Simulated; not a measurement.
# CaIn (Pm-3m): phonons and vibrational spectra, part 2 of 2

Task: relax CaIn (Pm-3m), then find its harmonic phonons.

DFT PBEsol, scalar-relativistic, plane waves, PAW; PAW set soft_1.

So far. Step 3 (Relaxing to small forces for the phonons): The forces vanish by symmetry and the pressure is 0.003 GPa, within the tolerances set. The cell now holds 27.27 Å³/atom. Step 4 (Zone-centre response): Before it was imposed, the acoustic sum rule was missed by 6.3e-5 eV/Å². Small misses are needed for a sound result but don't prove that mesh and cutoff are converged. The lowest optical mode is real, 159 cm⁻¹. The relaxed cell has a = 3.792 Å (conventional setting).

## Step 5: Response at finite wavevector

Stability and thermal properties need the whole zone. Linear response on a 4×4×4 q mesh gives force constants as far as a supercell of that size would.

input.yaml

```yaml
crystal:
  lattice:
    - [3.7921361082, 0.0, 0.0]
    - [0.0, 3.7921361082, 0.0]
    - [0.0, 0.0, 3.7921361082]
  atoms:
    - { symbol: Ca, position: [0.0, 0.0, 0.0] }
    - { symbol: In, position: [0.5, 0.5, 0.5] }
kpoints:
  mp_grid: { grid: [12, 12, 12] }
hamiltonian:
  xc: pbesol
  pseudopotentials: { kind: paw, paw: { folder: soft_1 }, xc_functional: pbe }
scf:
  occupations: { method: methfessel_paxton, width: 0.2 }
output:
  eigenvalues: true
phonons:
  method: dfpt
  qmesh: [4, 4, 4]
  temperatures: { t_max: 1000, t_step: 50 }
  qpath:
    path:
      - [[0.0, 0.0, 0.0], [0.0, 0.5, 0.0], [0.5, 0.5, 0.0], [0.0, 0.0, 0.0], [0.5, 0.5, 0.5], [0.0, 0.5, 0.0]]
      - [[0.5, 0.5, 0.5], [0.5, 0.5, 0.0]]
    npoints: 10
```

On the command line:

```bash
$ dft run input.yaml --threads 4 --pin off --max-ram 10240MiB --backend cpu --events-out ev --progress --plain --runs-dir out
```

Numbers of over 12 decimals in the logs are rounded to 6 here.

What it wrote:

```text
[...]
Crystal: 2 atoms, lattice volume = 54.532 Å³
Basis set: ecut = 420 eV, 1045 PW (Γ), exchange–correlation on 54×54×54 points (8 copies of the dense FFT grid, shifted against one another)
Bands: 16, of which v1, the nominal top of the filled ones, is band 12 counted from 1 (11 counted from 0)
Symmetry: 48 space group operations
k-points: 84 of 1728
[...]
SCF iter   1: F=—  HF=-7320.967138 eV  |F-HF|=—  |Δ(HF+E_count)|=         —  Δρ=4.20e-2  dr2=1.88e0  ethr=3.10e-3  ⟨swp⟩=6.3  Hψ=7827  notcnv=0
[...]
SCF iter  10: F=-7320.228180 eV  HF=-7320.228180 eV  |F-HF|=3.64e-12  |Δ(HF+E_count)|=  4.55e-12  S|Δr|=    0.00e0  Δρ=4.32e-8  dr2=9.45e-13  ethr=1.00e-12  ⟨swp⟩=6.7  Hψ=5820  notcnv=0
[...]
SCF 1 converged in 10 iterations: F = -7320.228180 eV  dr2 = 9.45e-13
[...]
phonons: the bands overlap, so this run is a metal and interpolates without the dipole-dipole term. If the crystal is really an insulator or semiconductor, its LO-TO splitting is missing
NSCF: frozen V_eff on 84 k-points
[...]
DFPT response loops at q = (0, 0, 0) (fractional): preconditioner auto → Kerker (q_TF=auto, 2.363 Å⁻¹) (partly filled bands, converged f_vac=0.000); β = 1.00, the filter's whole step (`scf.mixing.beta` (0.50) is not read by the response loops under this deck's `scf.mixing.preconditioner`; to damp them name `kerker` or `kerker_dos`, under which they read `scf.mixing.beta`, and type it under 1.00, their step now; both keys bind the ground state too); Broyden in place of MSR1
[...]
SCF converged after 10 iterations
[...]
Free energy (F): -7320.228180 eV
[...]
Internal energy: -7320.227773 eV  (E = F + TS)
E sigma→0 (E₀):  -7320.228079 eV
Entropy (-TS):   -0.000407 eV (-0.204 meV/atom)
Fermi energy:    8.948001 eV
[...]
--- Band table (eV; the first three rows and the last of 84) ---
  k-point 0: bands = [... 8 lower, -5.2782, 1.3646, 10.1227, 10.1227, 12.0157, 12.0157, 12.0157, 13.2060]
  k-point 1: bands = [... 8 lower, -5.2778, 1.4428, 9.8239, 10.1516, 11.8347, 11.8347, 11.9412, 13.2088]
  k-point 2: bands = [... 8 lower, -5.2768, 1.6742, 8.9817, 10.2334, 11.4979, 11.4979, 12.0469, 13.2165]
  k-point 83: bands = [... 8 lower, -5.1805, 6.5417, 7.4936, 7.4936, 7.4936, 12.5317, 12.5317, 12.5317]
--- Phonons (Γ-DFPT): 2 representative perturbations + reference (Σ response iterations 6) ---
  ASR residual: 6.965e-5 → 0.000e0 eV/Å²; symmetrization residual: 8.499e-6 eV/Å²
  ASR residual per site (eV/Å²): 6.97e-5 4.65e-8
  Γ frequencies (cm⁻¹): 0.00 0.00 0.00 159.29 159.29 159.29
--- Phonons (arbitrary-q DFPT): 10 irreducible q on the 4×4×4 mesh ---
  q = [0.0000, 0.0000, 0.0000] (star 1, of the zone-centre solve; hermiticity 6.13e-6, symmetrization 6.98e-12): -0.00 0.00 0.00 159.29 159.29 159.29
  q = [0.0000, 0.0000, 0.2500] (star 6, 4 solved perturbations in 1848 linear systems a pass and spin channel, the states on 588 of 1728 k-point pairs; hermiticity 4.04e-6, symmetrization 3.21e-12): 59.07 59.07 60.91 153.23 153.23 167.56
[...]
q = [0.0000, 0.2500, -0.5000] (star 12, 6 solved perturbations on 588 of 1728 k-point pairs; hermiticity 3.24e-6, symmetrization 4.20e-14): 41.69 66.60 87.27 135.88 173.84 183.80
[...]
sum rule: each row above includes the acoustic sum rule's correction from the zone centre's row sums; it moved no ω² by more than (0.69 cm⁻¹)²
  mesh force constants: q→R imaginary residual 3.37e-18; ASR residual 6.965e-5 → 0.000e0 eV/Å²; symmetrization residual 2.665e-15 eV/Å²
  interpolated dispersion: 62 rows × 6 modes
  density of states and harmonic sums: on the 16×16×16 q-mesh, interpolated from the force constants of a 4×4×4 supercell (no non-analytic term)
  largest difference from the sums on the solved wave vectors: F 1.17e-2 eV, S 1.57e-5 and C_V 3.98e-6 eV/K
  zero-point energy: 0.042909 eV/cell   skipped modes (ω ≤ 0): 3   left out of the sums: 1.22e-4 of the cell's modes: C_V's classical limit lies that fraction below 3 k_B per atom; for a crystal, a wire or a layer, F and S can be off by more, and a phonons.interpolated_qmesh denser along its periods is the remedy for the sampling
```

Wall time 5 min (4 threads of Arm Neoverse V2, shared host); peak memory 2.2 GiB; 19 min of CPU time.

Numbers from this step:

* sum-rule residual before enforcement: 6.97e-5 eV/Å²
* lowest frequency on the path: 0 cm⁻¹
* highest frequency on the path or at a solved wavevector: 195.3 cm⁻¹
* mean frequency: 115.4 cm⁻¹
* Debye temperature (second moment): 237 K
* logarithmic mean frequency: 100.5 cm⁻¹
* lowest mode on the q mesh (acoustic modes at Γ apart): 22.65 cm⁻¹
* zero-point energy per atom: 21.45 meV
* heat capacity at 300 K: 24.19 J/(mol atoms K)
* vibrational entropy at 300 K: 43.53 J/(mol atoms K)
* edges of the widest gap between branches, on path and mesh: 93.5, 128 cm⁻¹

Frequencies (cm⁻¹) solved at each irreducible wavevector; negative means imaginary. Frequencies by wavevector, by row:

```csv
q in reciprocal lattice units,star,mode 1,mode 2,mode 3,mode 4,mode 5,mode 6
0 0 0,1,0,0,0,159.3,159.3,159.3
0 0 0.25,6,59.1,59.1,60.9,153.2,153.2,167.6
0 0 -0.5,3,72.7,85.5,85.5,144.6,144.6,186
0 0.25 0.25,12,32.1,74,84.2,145.8,160.7,179
0 0.25 -0.5,12,41.7,66.6,87.3,135.9,173.8,183.8
0 -0.5 -0.5,3,22.6,22.6,88.9,128,195.3,195.3
0.25 0.25 0.25,8,64.8,64.8,78.3,161,170.9,170.9
0.25 0.25 -0.5,12,36.9,71.5,88.2,162.6,167.7,184.1
0.25 -0.5 -0.5,6,53.4,53.4,92.4,157.2,185,185
-0.5 -0.5 -0.5,1,74.2,74.2,74.2,174.8,174.8,174.8
```

Interpolated from a 4×4×4 q mesh. The phonon branches at the labelled points (cm⁻¹):

```csv
point,branch 1,branch 2,branch 3,branch 4,branch 5,branch 6
Γ,0,0,0,159,159,159
halfway,59,59,61,153,153,168
X,73,86,86,145,145,186
halfway,42,67,87,136,174,184
M,23,23,89,128,195,195
halfway,32,74,84,146,161,179
Γ,0,0,0,159,159,159
halfway,65,65,78,161,171,171
R,74,74,74,175,175,175
halfway,37,72,88,163,168,184
X,73,86,86,145,145,186
jump to R,74,74,74,175,175,175
halfway,53,53,92,157,185,185
M,23,23,89,128,195,195
```

The phonon branches as a text plot (rows in cm⁻¹):

```
    191 |            ******                                   ***
    183 |      *******   * **                     ********  **
    175 |    **           *  **          ***********      **
    167 |   *      *       **  **    ******        ***     **
    159 |***      *          ** *****   *           ***      *
    151 |   ***               **    ****              ***
    142 |      *****       ***                          **    *
    134 |           **   **                                    *
    126 |             ***                                       *
    118 |
    110 |
    102 |
     94 |                                                    ***
     85 |      ************  **      ***          ******** **   *
     77 |     *   **       ***          *  *******   **   *
     69 |    *****             *         ** **  *****   ** *
     61 |   *     * *     *   *     *   *  *      *    *    *
     53 |          *           **      *                     *
     45 |  *         *   *           **            *  *
     37 |  *        * *         *  *                **        *
     28 | *          ** *******  *  *                          **
     20 |              **      * *
     12 |*                      *  *
      4 |                        **
         Γ      X      M          Γ            R        X|R     M
```

Tetrahedra on a 16×16×16 mesh, mean over bins of 2 cm-1. Interpolated from a 4×4×4 q mesh. Table of phonon density of states by wavenumber; read off at these points:

wavenumber (cm⁻¹), phonon density of states (1/cm⁻¹/cell) and a bar:
```
      1.0      0.000 
      7.0      0.000 
     11.0      0.000 
     17.0      0.001 
     21.0      0.003 #
     27.0      0.013 ###
     33.0      0.027 #######
     37.0      0.041 ##########
     43.0      0.045 ###########
     45.0      0.046 ###########
     49.0      0.036 #########
     53.0      0.033 ########
     59.0      0.034 ########
     63.0      0.036 #########
     69.0      0.055 #############
     71.0      0.057 ##############
     75.0      0.044 ###########
     79.0      0.044 ###########
     83.0      0.121 #############################
     85.0      0.096 #######################
     91.0      0.030 #######
     95.0      0.000 
    101.0      0.000 
    105.0      0.000 
    111.0      0.000 
    117.0      0.000 
    121.0      0.000 
    127.0      0.000 
    133.0      0.010 ###
    137.0      0.016 ####
    143.0      0.029 #######
    147.0      0.045 ###########
    151.0      0.071 #################
    153.0      0.052 #############
    159.0      0.052 #############
    163.0      0.046 ###########
    169.0      0.047 ###########
    175.0      0.061 ###############
    179.0      0.078 ###################
    183.0      0.123 ##############################
    185.0      0.069 #################
    189.0      0.030 #######
    195.0      0.002
```

Phonopy on the run's constants, 15x15x15 mesh, Gaussian sigma 2.0 cm-1. Interpolated from a 4×4×4 q mesh. Table of partial phonon density of states by wavenumber; read off at these points; values in 1/cm⁻¹/cell:

```csv
wavenumber (cm⁻¹),Ca,In
-5.0,0,6.2e-6
0.0,4.8e-5,1.3e-4
5.0,1.0e-5,3.8e-5
10.0,1.7e-4,5.0e-4
15.0,1.3e-4,3.7e-4
20.0,7.8e-4,0.00259
25.0,0.00180,0.00807
30.0,0.00303,0.0153
35.0,0.00627,0.0310
37.2,0.0072,0.0372
40.0,0.00609,0.0322
45.0,0.00653,0.0367
50.0,0.00499,0.0294
55.0,0.00434,0.0292
60.0,0.00361,0.0286
65.0,0.00443,0.0370
70.0,0.00454,0.0453
75.0,0.00375,0.0452
80.0,0.00258,0.0569
84.3,0.00206,0.0930
85.0,0.00179,0.091
90.0,3.4e-4,0.0490
95.0,1.3e-5,0.00437
100.0,0,7.1e-6
105.0,0,0
110.0,0,0
115.0,0,0
120.0,0,0
125.0,3.5e-4,0
130.0,0.00606,1.9e-5
135.0,0.0134,1.9e-4
140.0,0.0222,6.5e-4
145.0,0.0361,0.00189
150.0,0.0570,0.00444
150.9,0.0578,0.00472
155.0,0.0538,0.00576
160.0,0.0426,0.00495
165.0,0.0417,0.00469
170.0,0.0423,0.00497
175.0,0.0570,0.00656
180.0,0.0775,0.00868
182.8,0.0872,0.00984
185.0,0.0664,0.00808
190.0,0.0234,0.00361
195.0,0.00514,8.5e-4
200.0,6.8e-5,1.3e-5
205.0,0,0
```

Second derivatives of the energy by pair, one row for each kind of neighbour of each atom listed. Each entry sums the pair over the periodic images of the supercell that the q mesh stands for, and in a polar crystal it holds the long-range dipole part too. Force constants by pair, by row:

```csv
atom,neighbour,distance (Å),third of the trace (eV/Å²),along the pair's line (eV/Å²)
Ca1,itself,0,3.759,–
Ca1,In,3.284,-0.3404,-1.145
Ca1,Ca,3.792,-0.1327,-0.4489
Ca1,Ca,5.363,-0.0069,0.0271
Ca1,In,6.289,-0.0018,0.0033
Ca1,Ca,6.568,-0.015,-0.0319
In2,itself,0,2.926,–
In2,Ca,3.284,-0.3404,-1.145
In2,In,3.792,0.0195,0.1976
In2,In,5.363,-0.0072,-0.0209
In2,Ca,6.289,-0.0018,0.0033
In2,In,6.568,0.007,0.0119
```

Harmonic thermodynamic functions per atom, from the density of states. Interpolated from a 4×4×4 q mesh. Thermodynamic functions, by row:

```csv
T (K),F_vib (meV/atom),S (J/mol-atom/K),C_V (J/mol-atom/K)
0,21.45,0,0
50,20.01,7.858,11.84
100,12.99,18.84,19.45
200,-15,33.88,23.3
300,-55.43,43.53,24.19
400,-104.3,50.54,24.51
500,-159.7,56.03,24.66
600,-220.2,60.54,24.75
700,-284.9,64.36,24.8
800,-353.4,67.67,24.83
900,-425.1,70.6,24.85
1000,-499.6,73.22,24.87
```

Harmonic mean-square displacement, third of the trace. Interpolated from a 4×4×4 q mesh. Mean square displacements, by row:

```csv
T (K),Ca1 U_eq (Å²),In2 U_eq (Å²)
0,0.00316,0.00237
100,0.00587,0.00686
300,0.01514,0.01967
600,0.02979,0.03917
```

Symmetry leaves 10 wavevectors to solve. The lowest mode among them, the acoustic zeros apart, lies at q = (0, -0.5, -0.5) and is real, 22.6 cm⁻¹.

## Step 6: Another isotope, element Ca, natural mass 40.078 amu

An isotope changes the mass and not the force constants, so no new electronic calculation is needed; the shifts show which modes move this element.

The same force constants with the mass of Ca changed from 40.078 to 47.953 u (phonopy, no LO-TO term). Both lists are sorted by frequency; levels can cross, so a row need not hold one and the same mode. Modes under 3 cm⁻¹ are left out. Isotope shifts, by row:

```csv
q,rank,natural mass (cm⁻¹),changed mass (cm⁻¹)
0 0 0,4,159.3,149.3
0 0 0,5,159.3,149.3
0 0 0,6,159.3,149.3
0 0 0.25,1,59.07,58.06
0 0 0.25,2,59.07,58.06
0 0 0.25,3,60.91,60.16
0 0 0.25,4,153.2,142.5
0 0 0.25,5,153.2,142.5
0 0 0.25,6,167.6,155.1
0 0 -0.5,1,72.66,72.66
0 0 -0.5,2,85.48,85.48
0 0 -0.5,3,85.48,85.48
0 0 -0.5,4,144.6,132.2
0 0 -0.5,5,144.6,132.2
0 0 -0.5,6,186,170.1
0 0.25 0.25,1,32.15,31.56
0 0.25 0.25,2,74.03,73.15
0 0.25 0.25,3,84.22,84.19
0 0.25 0.25,4,145.8,134.9
0 0.25 0.25,5,160.7,146.9
0 0.25 0.25,6,179,166.7
```

A mode of this element alone would shift by -8.58 %. The highest zone-centre frequency without the field goes from 159.3 to 149.3 cm⁻¹ (-6.3 %). The product of the frequency ratios over all optical modes at Γ is 0.823; the product rule, (m/m′)^(3k/2) (M′/M)^(3/2) with k = 1 such atoms and M the mass of the cell, gives 0.823.

## Step 7: Isotope substitution, element In, natural mass 114.818 amu

The same for In, from 114.82 to 112.90 u.

The same force constants with the mass of In changed from 114.818 to 112.904 u (phonopy, no LO-TO term). Both lists are sorted by frequency; levels can cross, so a row need not hold one and the same mode. Modes under 3 cm⁻¹ are left out. Isotope shifts, by row:

```csv
q,rank,natural mass (cm⁻¹),changed mass (cm⁻¹)
0 0 0,4,159.3,159.6
0 0 0,5,159.3,159.6
0 0 0,6,159.3,159.6
0 0 0.25,1,59.07,59.48
0 0 0.25,2,59.07,59.48
0 0 0.25,3,60.91,61.36
0 0 0.25,4,153.2,153.5
0 0 0.25,5,153.2,153.5
0 0 0.25,6,167.6,167.7
0 0 -0.5,1,72.66,73.27
0 0 -0.5,2,85.48,86.2
0 0 -0.5,3,85.48,86.2
0 0 -0.5,4,144.6,144.6
0 0 -0.5,5,144.6,144.6
0 0 -0.5,6,186,186
0 0.25 0.25,1,32.15,32.37
0 0.25 0.25,2,74.03,74.58
0 0.25 0.25,3,84.22,84.93
0 0.25 0.25,4,145.8,146
0 0.25 0.25,5,160.7,160.7
0 0.25 0.25,6,179,179.3
```

A mode of this element alone would shift by +0.84 %. The highest zone-centre frequency without the field goes from 159.3 to 159.6 cm⁻¹ (+0.2 %). The product of the frequency ratios over all optical modes at Γ is 1.007; the product rule, (m/m′)^(3k/2) (M′/M)^(3/2) with k = 1 such atoms and M the mass of the cell, gives 1.007.

## Step 8: Outcome

* space group after relaxation (within 0.01 Å): Pm-3m
* volume per atom: 27.3 Å³
* electronic character: no gap on this mesh
* highest optical mode at the zone centre (no LO-TO term): 159 cm⁻¹
* lowest optical zone-centre mode: 159 cm⁻¹
* lowest mode on the q mesh (acoustic modes at Γ apart): 22.6 cm⁻¹
* highest frequency on the path or at a solved wavevector: 195 cm⁻¹
* zero-point energy per atom: 21.4 meV
* heat capacity at 300 K: 24.2 J/(mol atoms K)
* vibrational entropy at 300 K: 43.5 J/(mol atoms K)
* Debye temperature (second moment): 237 K
* imaginary modes on the 4×4×4 q mesh: none

In words: The structure is a minimum as far as tested: no mode is imaginary at the 10 irreducible wavevectors of the 4×4×4 mesh, and the softest away from the acoustic zeros lies at 23 cm⁻¹. The optical modes at Γ form one degenerate level at 159 cm⁻¹. The highest mode in this list at Γ, 159.3 cm⁻¹, is mostly motion of Ca (74 % of the kinetic energy). On the path and the mesh, the widest gap between branches runs from 94 to 128 cm⁻¹. With no gap, or one that is small against the smearing, the frequencies hang on the k mesh and the smearing, most of all near Kohn anomalies. The phonon runs are without spin polarisation, although the cell has an odd electron count. The PAW files were made for PBE and serve the other functionals too. These are harmonic frequencies at zero temperature: anharmonic shifts, linewidths and thermal expansion are left out.

[Logs are printed without paths, hosts, clocks, repeated set-up lines and the standing remarks that a program may print on its own settings, such as how far it seeks lower states.]

[Hosts, paths, dates, database ids (printed as entryN), source tags and the programs' standing remarks are cut or masked in the printed files.]
